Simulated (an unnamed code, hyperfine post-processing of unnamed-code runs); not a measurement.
# Fermi-contact shifts in NaFeH4SO6F, part 2 of 2

Wanted: contact shifts and dipolar anisotropies of 23Na, 19F and 1H in paramagnetic NaFeH4SO6F at 320 K.

DFT, PBEsol+U, plane-wave PAW, default files, collinear spin, scalar-relativistic.

So far. Step 2 (The ferromagnetic state): Spin density in the ab plane at fractional z = 0.250, with atoms of S and Na and F and O within 0.2 Å of it.

## (3) Spin flips

Above the ordering point the moments are not free: their couplings set the Weiss constant, which scales every shift. Reversing one ion measures these couplings, and shows at once how much of each shift that ion sends.

Input file input.yaml:

```yaml
crystal:
  lattice:
    - [5.8451282682, 0.0, 0.0]
    - [-2.8117849101, 6.7415183707, 0.0]
    - [-0.0123349682, -0.0176177088, 7.4761546537]
  atoms:
    - { symbol: Fe, position: [0.5, 0.5, 0.5], spin: -3.4 }
    - { symbol: Fe, position: [0.5, 0.5, 0.0], spin: 3.4 }
    - { symbol: S, position: [0.3406446246, 0.803176211, 0.2497455617] }
    - { symbol: S, position: [0.6593553754, 0.196823789, 0.7502544383] }
    - { symbol: Na, position: [0.8633610998, 0.2911881006, 0.2495375283] }
    - { symbol: Na, position: [0.1366389002, 0.7088118994, 0.7504624717] }
    - { symbol: F, position: [0.6102865285, 0.4663032485, 0.2502124889] }
    - { symbol: F, position: [0.3897134715, 0.5336967515, 0.7497875111] }
    - { symbol: O, position: [0.1627709608, 0.2359853006, 0.4566056636] }
    - { symbol: O, position: [0.8365097022, 0.7638197634, 0.9565210969] }
    - { symbol: O, position: [0.8372290392, 0.7640146994, 0.5433943364] }
    - { symbol: O, position: [0.1634902978, 0.2361802366, 0.0434789031] }
    - { symbol: O, position: [0.7093112826, 0.3257003029, 0.9134937058] }
    - { symbol: O, position: [0.2904917267, 0.6735377126, 0.4119191129] }
    - { symbol: O, position: [0.2906887174, 0.6742996971, 0.0865062942] }
    - { symbol: O, position: [0.7095082733, 0.3264622874, 0.5880808871] }
    - { symbol: O, position: [0.5922079553, 0.9555636652, 0.2504833776] }
    - { symbol: O, position: [0.4077920447, 0.0444363348, 0.7495166224] }
    - { symbol: O, position: [0.1508215572, 0.8998972342, 0.2498610025] }
    - { symbol: O, position: [0.8491784428, 0.1001027658, 0.7501389975] }
    - { symbol: H, position: [0.0689014668, 0.1930162088, 0.929307204] }
    - { symbol: H, position: [0.9310221154, 0.8066950675, 0.4292933162] }
    - { symbol: H, position: [0.9310985332, 0.8069837912, 0.070692796] }
    - { symbol: H, position: [0.0689778846, 0.1933049325, 0.5707066838] }
    - { symbol: H, position: [0.194953898, 0.1209122744, 0.4114487415] }
    - { symbol: H, position: [0.8042626315, 0.8787467313, 0.9113143764] }
    - { symbol: H, position: [0.805046102, 0.8790877256, 0.5885512585] }
    - { symbol: H, position: [0.1957373685, 0.1212532687, 0.0886856236] }
magnetization:
  spin_polarized: true
kpoints:
  mp_grid: { grid: [4, 3, 3] }
scf:
  lower_state_search: "off"
  occupations: { method: fermi_dirac, width: 0.02 }
hamiltonian:
  xc: pbesol
  hubbard: [{ species: Fe, l: d, u_eff: 4 }]
output:
  efg:
    contact_densities: true
    quadrupole_moments_barn: { S: -0.0694, Na: 0.104, O: -0.02558, H: 0.00285783 }
  forces: false
```

Started as:

```
$ dft run input.yaml --threads 8 --pin off --max-ram 16384MiB --backend cpu --events-out ev --progress --plain --runs-dir out
```

The program printed:

```text
[a pick of lines, long numbers rounded; other set-up, energy and force rows are left out]
[...]
atom   1  Fe V_zz =   +19.422119   η = 0.3209   by run symmetry: allowed
[...]
atom   2  Fe V_zz =   +19.496372   η = 0.3083   by run symmetry: allowed
[...]
atom   3  S  V_zz =    -1.769414   η = 0.7145   by run symmetry: allowed   C_q = +2.9692 MHz
[...]
atom   4  S  V_zz =    -1.769414   η = 0.7145   by run symmetry: allowed   C_q = +2.9692 MHz
[...]
atom   5  Na V_zz =    -0.647824   η = 0.1343   by run symmetry: allowed   C_q = -1.6291 MHz
[...]
atom   6  Na V_zz =    -0.647824   η = 0.1343   by run symmetry: allowed   C_q = -1.6291 MHz
[...]
atom   7  F  V_zz =    +6.706961   η = 0.4664   by run symmetry: allowed
[...]
atom   8  F  V_zz =    +6.706961   η = 0.4664   by run symmetry: allowed
[...]
atom   9  O  V_zz =   -12.410381   η = 0.8189   by run symmetry: allowed   C_q = +7.6761 MHz
[...]
atom  18  O  V_zz =   +12.778990   η = 0.0613   by run symmetry: allowed   C_q = -7.9041 MHz
[...]
atom  19  O  V_zz =   +13.174908   η = 0.0983   by run symmetry: allowed   C_q = -8.1490 MHz
[...]
atom  20  O  V_zz =   +13.174908   η = 0.0983   by run symmetry: allowed   C_q = -8.1490 MHz
[...]
atom  21  H  V_zz =    +3.068953   η = 0.1308   by run symmetry: allowed   C_q = +0.2121 MHz
[...]
atom  22  H  V_zz =    +3.085507   η = 0.1298   by run symmetry: allowed   C_q = +0.2132 MHz
[...]
atom  23  H  V_zz =    +3.068953   η = 0.1308   by run symmetry: allowed   C_q = +0.2121 MHz
[...]
atom  24  H  V_zz =    +3.085507   η = 0.1298   by run symmetry: allowed   C_q = +0.2132 MHz
[...]
atom  25  H  V_zz =    +3.469580   η = 0.1196   by run symmetry: allowed   C_q = +0.2398 MHz
[...]
atom  26  H  V_zz =    +3.470503   η = 0.1189   by run symmetry: allowed   C_q = +0.2398 MHz
[...]
atom  27  H  V_zz =    +3.469580   η = 0.1196   by run symmetry: allowed   C_q = +0.2398 MHz
[...]
atom  28  H  V_zz =    +3.470503   η = 0.1189   by run symmetry: allowed   C_q = +0.2398 MHz
[...]
Occupation matrices written to <dir>
```

Run time: 44 s. Hardware: 8 threads of Arm Neoverse V1, shared host; peak memory 2.3 GiB; 5.8 min of CPU time.

The parallel state has -22077.4261 eV at zero smearing. Each flip reverses one ion with all its periodic images. It gives an energy and, by half the change of the contact field, the share of that set of ions in each shift at 320 K (ppm; atoms of one site can get unlike shares):

| atom reversed | energy (eV) | change (meV) | Na | F | H(1) | H(2) | H(3) | H(4) | O(1) |
| --- | --- | --- | --- | --- | --- | --- | --- | --- | --- |
| Fe1 | -22077.4508 | -24.6 | 159 | 13000 | -0.5 | 123 | -28 | 3.6 | 188 / 11800 |
| Fe2 | -22077.4508 | -24.6 | 158 | 13000 | 122 | -0.5 | 3.5 | -19 | 193 / 11800 |

In mean-field theory Θ = ΔE (S + 1) / (6 S k_B), as a plain mean over the flips, not weighted by how often each ion occurs: Θ = -71 K. Couplings between an ion and its own images are missing, but in this cell they lie beyond the nearest magnetic neighbours. Θ = 0 is used for the shifts.

## (4) Other levels of theory

Spin transfer to the ligands hangs on how far the functional delocalises the open shell, so other levels show how much the fields depend on it.

Contact fields (T) with all moments parallel; times on 8 threads of Arm Neoverse V1, shared host. Each level takes the cutoff that its files ask for.

| level | moment (μB) | time | Na | F | H(1) | H(2) | H(3) | H(4) |
| --- | --- | --- | --- | --- | --- | --- | --- | --- |
| PBEsol +U Fe 4 eV | 8.00 | 44 s | 0.0756 | 6.21 | 0.0289 | 0.0291 | -0.00577 | -0.00377 |
| r2SCAN | 8.00 | 75 s | 0.0582 | 8.10 | 0.0270 | 0.0275 | -0.0183 | -0.0154 |
| PBEsol +U Fe 3 eV | 8.00 | 40 s | 0.0803 | 6.46 | 0.0300 | 0.0303 | -0.00726 | -0.00501 |

## (5) From fields to shifts

The shift is δ = B · g μB (S + 1) / (3 k_B (T − Θ)) with g = 2; at 320 K and Θ = 0 K one tesla gives 4198 ppm. The anisotropy is a sum over point dipoles on the Fe ions, scaled alike; on atoms bound to Fe, spin in their own p shell adds an anisotropy that this leaves out.

| site | nucleus | δ_iso (ppm) | with the calculated Θ | reduced anisotropy (ppm) | asymmetry |
| --- | --- | --- | --- | --- | --- |
| Na | 23Na | 318 | 260 | 760 | 0.42 |
| F | 19F | 26100 | 21300 | 5910 | 0.33 |
| H(1) | 1H | 121 | 99 | 1510 | 0.09 |
| H(2) | 1H | 122 | 100 | 1510 | 0.09 |
| H(3) | 1H | -24 | -20 | 1610 | 0.22 |
| H(4) | 1H | -16 | -13 | 1610 | 0.22 |
| O(1) | 17O | 12000 | 9810 | 2860 | 0.14 |
| O(2) | 17O | 13300 | 10800 | 2840 | 0.23 |
| O(3) | 17O | 13300 | 10900 | 2830 | 0.23 |
| O(4) | 17O | 56 | 46 | 954 | 0.37 |
| O(5) | 17O | 1920 | 1570 | 516 | 0.40 |
| S | 33S | 3840 | 3140 | 789 | 0.61 |

The reduced anisotropy is δ_zz − δ_iso, with zz the principal value farthest from δ_iso. The Weiss constant adds its own doubt: exchange couplings from semilocal functionals with a U can miss even their sign, and a Θ lower by 100 K would lower every shift by 24 %.

23Na MAS at 4.7 T (53.0 MHz), 40 kHz, 320 K; contact and dipolar shift alone, no orbital or quadrupolar part; lines under 1.5 % of the strongest are left out. Lines of the NMR spectrum (strongest = 100):

| position (ppm) | label | intensity |
| --- | --- | --- |
| -437.7 | Na -1 | 8.4 |
| 317.6 | Na centre | 100 |
| 1072.8 | Na +1 | 6.7 |
| 1828.0 | Na +2 | 1.5 |

1H MAS at 4.7 T (200.1 MHz), 40 kHz, 320 K; contact and dipolar shift alone, no orbital or quadrupolar part; the isotropic lines and the strongest sidebands, 30 of 64 lines. Lines of the NMR spectrum (strongest = 100):

| position (ppm) | label | intensity |
| --- | --- | --- |
| -823.8 | H(3) -4 | 51 |
| -815.4 | H(4) -4 | 51 |
| -678.4 | H(1) -4 | 39 |
| -677.2 | H(2) -4 | 38 |
| -623.9 | H(3) -3 | 93 |
| -615.5 | H(4) -3 | 93 |
| -478.5 | H(1) -3 | 100 |
| -477.3 | H(2) -3 | 100 |
| -424.0 | H(3) -2 | 69 |
| -415.6 | H(4) -2 | 70 |
| -278.6 | H(1) -2 | 86 |
| -277.5 | H(2) -2 | 86 |
| -224.1 | H(3) -1 | 50 |
| -215.7 | H(4) -1 | 50 |
| -78.7 | H(1) -1 | 54 |
| -77.6 | H(2) -1 | 55 |
| -24.2 | H(3) centre | 21 |
| -15.8 | H(4) centre | 21 |
| 121.2 | H(1) centre | 17 |
| 122.3 | H(2) centre | 17 |
| 175.7 | H(3) +1 | 36 |
| 184.1 | H(4) +1 | 36 |
| 321.0 | H(1) +1 | 38 |
| 322.2 | H(2) +1 | 38 |
| 375.5 | H(3) +2 | 38 |
| 384.0 | H(4) +2 | 38 |
| 520.9 | H(1) +2 | 42 |
| 522.1 | H(2) +2 | 42 |
| 920.7 | H(1) +4 | 36 |
| 921.9 | H(2) +4 | 37 |

## (6) Summary of results

```json
{
  "spin of Fe": "2.00",
  "Weiss constant, mean field (rough, not used)": "-71 K",
  "23Na contact shift at 320 K, Θ = 0 K": "318 ppm",
  "19F contact shift at 320 K, Θ = 0 K": "26100 ppm",
  "1H contact shift at 320 K, Θ = 0 K": "121, 122, -24, -16 ppm",
  "17O contact shift at 320 K, Θ = 0 K": "12000, 13300, 13300, 56, 1920 ppm",
  "33S contact shift at 320 K, Θ = 0 K": "3840 ppm"
}
```

At 320 K the Fe moments shift 23Na on Na by 318 ppm, 19F on F by 26100 ppm, 1H on H(1) by 121 ppm, 1H on H(2) by 122 ppm, 1H on H(3) by -24 ppm and 1H on H(4) by -16 ppm, scaled with a pure Curie law. No measured Weiss constant is at hand, and the one from single flips is too rough to scale with, so the shifts are given for a pure Curie law; each 30 K of Θ would move them by about 9 %. The calculated Θ of -71 K would multiply them by 0.82. Over the levels shown that keep the moment, the field at Na runs from 0.0582 T (r2SCAN) to 0.0803 T (PBEsol +U Fe 3 eV). 1 further run of this session (trial settings, or flips that did not finish) is not shown. The shift of H(3) and H(4) is negative: the spin density at the nucleus is opposite to the Fe moments, the mark of spin polarisation outweighing delocalisation. All this holds only well above the ordering temperature and the strongest exchange, neither of which is computed. The orbital (chemical) shift and the pseudocontact shift from g anisotropy are not included. The moment is taken as spin only; Fe in this state can carry an orbital part, which raises the real effective moment. For anions bound to the magnetic ion the point-dipole anisotropy lacks the spin in their own p orbitals, and their lines are broad and relax fast. The dipole sum is for a spherical crystallite; bulk susceptibility, which broadens real lines, and quadrupolar couplings are left out.

[Logs are printed without paths, hosts, clocks, repeated set-up lines and the standing remarks that a program may print on its own settings, such as how far it seeks lower states.]

[Hosts, paths, dates, database ids (printed as entryN), source tags and the programs' standing remarks are cut or masked in the printed files.]
